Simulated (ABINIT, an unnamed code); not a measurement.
# SnS2 (Berndtite-2T): G0W0 on several meshes in ABINIT

Wanted: mesh dependence and cost of G0W0 for SnS2 (Berndtite-2T).

Main program and level: ABINIT 10.8.3; PBE and many-body steps on it, plane waves.

This is a report of a sequence of runs, with most program output left out.

The database entry behind the starting cell differs from later determinations by our own check (c about 0.5 % short), so it need not match the best structure at ambient conditions.

## (1) The structure

It takes space group P-3m1 (No. 164, trigonal). The conventional cell has a = 3.639 Å, b = 3.639 Å, c = 5.868 Å, α = 90.00°, β = 90.00°, γ = 120.00°. Nearest to Sn lie 6 S at 2.56 Å. S has 3 Sn at 2.56 Å nearest. Farther neighbours and most contacts between anions are not listed.

As a file:

```cif
data_structure
_symmetry_space_group_name_H-M 'P 1'
_symmetry_Int_Tables_number 1
_cell_length_a 3.6390
_cell_length_b 3.6390
_cell_length_c 5.8680
_cell_angle_alpha 90.000
_cell_angle_beta 90.000
_cell_angle_gamma 120.000
_cell_volume 67.30
loop_
_atom_site_label
_atom_site_type_symbol
_atom_site_fract_x
_atom_site_fract_y
_atom_site_fract_z
_atom_site_occupancy
Sn1 Sn 0.00000 0.00000 0.00000 1
S2 S 0.33333 0.66667 0.25000 1
S3 S 0.66667 0.33333 0.75000 1
```

The cell and positions come from the Crystallography Open Database and are kept as given unless a step says otherwise.

## (2) Empty states on the mesh, 3×3×4 mesh, 457 bands

This step: ABINIT 10.8.3; DFT, PBE, plane waves, norm-conserving pseudopotentials.

The sums over transitions need many empty states on a uniform mesh; this step solves for them.

Contents of run.abi:

```
acell 3*1.0 Angstrom
rprim 
  3.639000000016 -0.000000000004 0.000000000000
  -1.819500000005 3.151466444388 0.000000000000
  0.000000000000 0.000000000000 5.868000000000
ntypat 2
znucl 50 16
natom 3
typat 1 2 2
xred 
  0.000000000000 0.000000000000 0.000000000000
  0.333333333333 0.666666666667 0.250000000000
  0.666666666667 0.333333333333 0.750000000000
pp_dirpath "pseudos"
pseudos "Sn.upf, S.upf"
ecut 38
ngkpt 3 3 4
nshiftk 1
shiftk 0 0 0
kptopt 1
chksymbreak 0
irdden 1
istwfk *1
nband 457
prtvol 0
optdriver 6
gwr_task "HDIAGO"
paral_kgb 0
occopt 1
indata_prefix "in"
outdata_prefix "out"
tmpdata_prefix "tmp"
```

The run is started by

```console
$ OMP_NUM_THREADS=1 mpirun -n 8 abinit run.abi > log
```

It took 6.8 min on 8 MPI ranks of Arm Neoverse N1, shared host; peak memory 12 GiB.

This step gave:

```
gap                                                           : 1.733 eV
k of the valence top                                          : 0, 0, 0
k of the conduction bottom                                    : -0.3333, 0, 0.25
least direct gap                                              : 1.967 eV
k points computed                                             : 10
lowest point of the top converged band, above the valence top : 188.3102 eV
```

On this mesh the gap is 1.733 eV.

The density comes from a self-consistent run that is not shown.

## (3) Screening, 3×3×4 mesh, 193 bands, screening to 176.9 eV

The RPA dielectric matrix is built and inverted for each q.

This step: RPA screening on PBE, plane waves, norm-conserving pseudopotentials.

run.abi: that of step 2 with these lines changed.

```diff
@@ -21,10 +21,11 @@
 chksymbreak 0
-irdden 1
 istwfk *1
-nband 457
-prtvol 0
-optdriver 6
-gwr_task "HDIAGO"
-paral_kgb 0
 occopt 1
+irdwfk 1
+optdriver 3
+nband 193
+ecuteps 6.5
+inclvkb 2
+awtr 1
+symchi 1
 indata_prefix "in"
```

Run time: 3 min. Hardware: 8 MPI ranks; peak memory 2.2 GiB; 24 min of CPU time.

Numbers from this step:

| Property | Result |
| --- | --- |
| ε∞ with local fields, on this mesh, along the program's q direction | 10.85 |
| the same without local fields | 12.63 |
| plasma frequency | 26.39 eV |
| plane waves in the screening matrix | 373 |

Local fields lower ε∞ by 14 %. On a Γ-centred mesh this coarse the value itself is usually too large, while a short band sum pulls it down.

## (4) 3×3×4

The self-energy is evaluated for the states that the input lists, and the levels follow from it, in one-shot runs by the linearised quasiparticle equation.

This step: G0W0 on PBE, plane waves, norm-conserving pseudopotentials.

run.abi: that of step 3 with these lines changed.

```diff
@@ -24,8 +24,17 @@
 irdwfk 1
-optdriver 3
+optdriver 4
 nband 193
+gwcalctyp 0
+ecutsigx 38
+symsigma 1
+nkptgw 2
+kptgw 
+  0.0000000000 0.0000000000 0.0000000000
+  -0.3333333333 0.0000000000 0.2500000000
+bdgw 
+  15 19
+  16 19
 ecuteps 6.5
-inclvkb 2
-awtr 1
-symchi 1
+irdscr 1
+ppmodel 1
 indata_prefix "in"
```

Elapsed: 48 s, on 8 MPI ranks; peak memory 2.2 GiB; 6.4 min of CPU time.

This step gave:

* G0W0 gap on the points computed: 2.75 eV
* starting gap on the mesh: 1.733 eV
* k of the valence top: 0, 0, 0
* k of the conduction bottom: -0.3333, 0, 0.25
* Z at the valence top: 0.78
* Z at the conduction bottom: 0.803
* least direct G0W0 gap on the computed points: 2.989 eV

The gap on the mesh goes from 1.73 eV to 2.75 eV, a correction of +1.02 eV.

## (5) Empty states on the mesh, 3×3×2 mesh, 201 bands

This step: DFT, PBE, plane waves, norm-conserving pseudopotentials.

run.abi: that of step 4 with these lines changed.

```diff
@@ -16,3 +16,3 @@
 ecut 38
-ngkpt 3 3 4
+ngkpt 3 3 2
 nshiftk 1
@@ -21,20 +21,10 @@
 chksymbreak 0
+irdden 1
 istwfk *1
+nband 201
+prtvol 0
+optdriver 6
+gwr_task "HDIAGO"
+paral_kgb 0
 occopt 1
-irdwfk 1
-optdriver 4
-nband 193
-gwcalctyp 0
-ecutsigx 38
-symsigma 1
-nkptgw 2
-kptgw 
-  0.0000000000 0.0000000000 0.0000000000
-  -0.3333333333 0.0000000000 0.2500000000
-bdgw 
-  15 19
-  16 19
-ecuteps 6.5
-irdscr 1
-ppmodel 1
 indata_prefix "in"
```

The job ended after 4 min (8 MPI ranks; peak memory 10 GiB; 31 min of CPU time).

Numbers from this step:

| Quantity | Value |
| --- | --- |
| gap | 1.903 eV |
| k of the valence top | 0, 0, 0 |
| k of the conduction bottom | 0.3333, 0, 0.5 |
| least direct gap | 1.967 eV |
| k points computed | 6 |
| lowest point of the top converged band, above the valence top | 99.2202 eV |

On this mesh the gap is 1.903 eV.

## (6) Screening, 3×3×2 mesh, 193 bands, screening to 176.9 eV

This step: RPA screening on PBE, plane waves, norm-conserving pseudopotentials.

run.abi: that of step 5 with these lines changed.

```diff
@@ -21,10 +21,11 @@
 chksymbreak 0
-irdden 1
 istwfk *1
-nband 201
-prtvol 0
-optdriver 6
-gwr_task "HDIAGO"
-paral_kgb 0
 occopt 1
+irdwfk 1
+optdriver 3
+nband 193
+ecuteps 6.5
+inclvkb 2
+awtr 1
+symchi 1
 indata_prefix "in"
```

Wall time 90 s (8 MPI ranks); peak memory 1.6 GiB.

Numbers from this step:

* ε∞ with local fields, on this mesh, along the program's q direction: 11.04
* the same without local fields: 12.84
* plasma frequency: 26.39 eV
* plane waves in the screening matrix: 373

## (7) 3×3×2

This step: G0W0 on PBE, plane waves, norm-conserving pseudopotentials.

run.abi: that of step 6 with these lines changed.

```diff
@@ -24,8 +24,17 @@
 irdwfk 1
-optdriver 3
+optdriver 4
 nband 193
+gwcalctyp 0
+ecutsigx 38
+symsigma 1
+nkptgw 2
+kptgw 
+  0.0000000000 0.0000000000 0.0000000000
+  0.3333333333 0.0000000000 0.5000000000
+bdgw 
+  15 19
+  16 19
 ecuteps 6.5
-inclvkb 2
-awtr 1
-symchi 1
+irdscr 1
+ppmodel 1
 indata_prefix "in"
```

It took 32 s on 8 MPI ranks; peak memory 1.6 GiB; 4.2 min of CPU time.

This step gave:

- G0W0 gap on the points computed: 2.820 eV
- starting gap on the mesh: 1.903 eV
- k of the valence top: 0, 0, 0
- k of the conduction bottom: 0.3333, 0, 0.5
- Z at the valence top: 0.772
- Z at the conduction bottom: 0.795
- least direct G0W0 gap on the computed points: 2.906 eV

Against G0W0 in ABINIT (3×3×4 mesh, 193 bands, screening to 176.9 eV, Godby-Needs plasmon pole), the gap moves by +0.070 eV.

## (8) Empty states on the mesh, 6×6×4 mesh, 201 bands

This step: DFT, PBE, plane waves, norm-conserving pseudopotentials.

run.abi: that of step 7 with these lines changed.

```diff
@@ -16,3 +16,3 @@
 ecut 38
-ngkpt 3 3 2
+ngkpt 6 6 4
 nshiftk 1
@@ -21,20 +21,10 @@
 chksymbreak 0
+irdden 1
 istwfk *1
+nband 201
+prtvol 0
+optdriver 6
+gwr_task "HDIAGO"
+paral_kgb 0
 occopt 1
-irdwfk 1
-optdriver 4
-nband 193
-gwcalctyp 0
-ecutsigx 38
-symsigma 1
-nkptgw 2
-kptgw 
-  0.0000000000 0.0000000000 0.0000000000
-  0.3333333333 0.0000000000 0.5000000000
-bdgw 
-  15 19
-  16 19
-ecuteps 6.5
-irdscr 1
-ppmodel 1
 indata_prefix "in"
```

It took 14 min on 8 MPI ranks; peak memory 12 GiB.

Numbers from this step:

* gap: 1.461 eV
* k of the valence top: 0, 0, 0
* k of the conduction bottom: 0.5, 0, 0.25
* least direct gap: 1.946 eV
* k points computed: 24
* lowest point of the top converged band, above the valence top: 99.2202 eV

On this mesh the gap is 1.461 eV.

## (9) Screening, 6×6×4 mesh, 193 bands, screening to 176.9 eV

This step: RPA screening on PBE, plane waves, norm-conserving pseudopotentials.

run.abi: that of step 8 with these lines changed.

```diff
@@ -21,10 +21,11 @@
 chksymbreak 0
-irdden 1
 istwfk *1
-nband 201
-prtvol 0
-optdriver 6
-gwr_task "HDIAGO"
-paral_kgb 0
 occopt 1
+irdwfk 1
+optdriver 3
+nband 193
+ecuteps 6.5
+inclvkb 2
+awtr 1
+symchi 1
 indata_prefix "in"
```

Wall time 28 min (8 MPI ranks); peak memory 4.5 GiB.

Numbers from this step:

```
ε∞ with local fields, on this mesh, along the program's q direction : 7.719
the same without local fields                                       : 9.216
plasma frequency                                                    : 26.39 eV
plane waves in the screening matrix                                 : 373
```

## (10) 6×6×4

This step: G0W0 on PBE, plane waves, norm-conserving pseudopotentials.

run.abi: that of step 9 with these lines changed.

```diff
@@ -24,8 +24,17 @@
 irdwfk 1
-optdriver 3
+optdriver 4
 nband 193
+gwcalctyp 0
+ecutsigx 38
+symsigma 1
+nkptgw 2
+kptgw 
+  0.0000000000 0.0000000000 0.0000000000
+  0.5000000000 0.0000000000 0.2500000000
+bdgw 
+  15 19
+  16 19
 ecuteps 6.5
-inclvkb 2
-awtr 1
-symchi 1
+irdscr 1
+ppmodel 1
 indata_prefix "in"
```

Elapsed: 2.4 min, on 8 MPI ranks; peak memory 4.5 GiB.

Numbers from this step:

- G0W0 gap on the points computed: 2.466 eV
- starting gap on the mesh: 1.461 eV
- k of the valence top: 0, 0, 0
- k of the conduction bottom: 0.5, 0, 0.25
- least direct G0W0 gap on the computed points: 2.902 eV

Against G0W0 in ABINIT (3×3×4 mesh, 193 bands, screening to 176.9 eV, Godby-Needs plasmon pole), the gap moves by −0.284 eV.

## (11) Side by side

Times are wall times on 8 MPI ranks of Arm Neoverse N1, shared host, good to a factor of about two. A run's time includes the screening step that it read.

```
  run   mesh  bands  screening cutoff (eV)  DFT gap (eV)  gap on the mesh (eV)  direct (eV)  ε∞ used     time
3×3×4  3×3×4    193                  176.9         1.733                 2.750        2.989    10.85  3.8 min
3×3×2  3×3×2    193                  176.9         1.903                 2.820        2.906    11.04    2 min
6×6×4  6×6×4    193                  176.9         1.461                 2.466        2.902     7.72   30 min
```

## (12) Summary of results

```json
{"3×3×4": "2.750 eV", "3×3×2": "2.820 eV", "6×6×4": "2.466 eV", "known limits": "not at the basis limit; no spin-orbit coupling; coarse k mesh"}
```

What this shows: 3×3×2: +0.070 eV against 3×3×4, +0.171 eV of it in the start. 6×6×4: −0.284 eV against 3×3×4, −0.272 eV of it in the start. Bands and cutoff are finite, so the gap is not at the basis limit. The miss can reach some tenths of an eV and take either sign; the mesh is an error of its own. In the G0W0 runs levels were corrected at 2 k points alone, so a gap called «on the mesh» is the least over those, and an edge elsewhere would be missed. A denser mesh or path gives a starting gap of 1.42 eV: the GW mesh misses a band edge, so its gaps are not the fundamental one. The 3×3×4 mesh is coarse for this cell, which bears on the long-range parts of exchange and screening. The many-body steps are scalar-relativistic: spin-orbit coupling is not in them.

[Paths, hosts, dates, memory and timing lines, banners, echoed tables and standing remarks are left out of the program output.]

[Logs are printed without paths, hosts, clocks, repeated set-up lines and the standing remarks that a program may print on its own settings, such as how far it seeks lower states.]

[Runs of the session that timed out or met a known fault of the program may be left out.]

[Hosts, paths, dates, database ids (printed as entryN), source tags and the programs' standing remarks are cut or masked in the printed files.]

[G0W0 gaps are taken among the corrected bands and points alone; a level outside them can change the order at an edge.]

[Where the unnamed code stands beside ABINIT at settings called matched, ABINIT's density can come from a denser mesh and the files from another edition; pairs whose starting gaps differed by over 0.03 eV were left out, so agreement reads better than it is.]
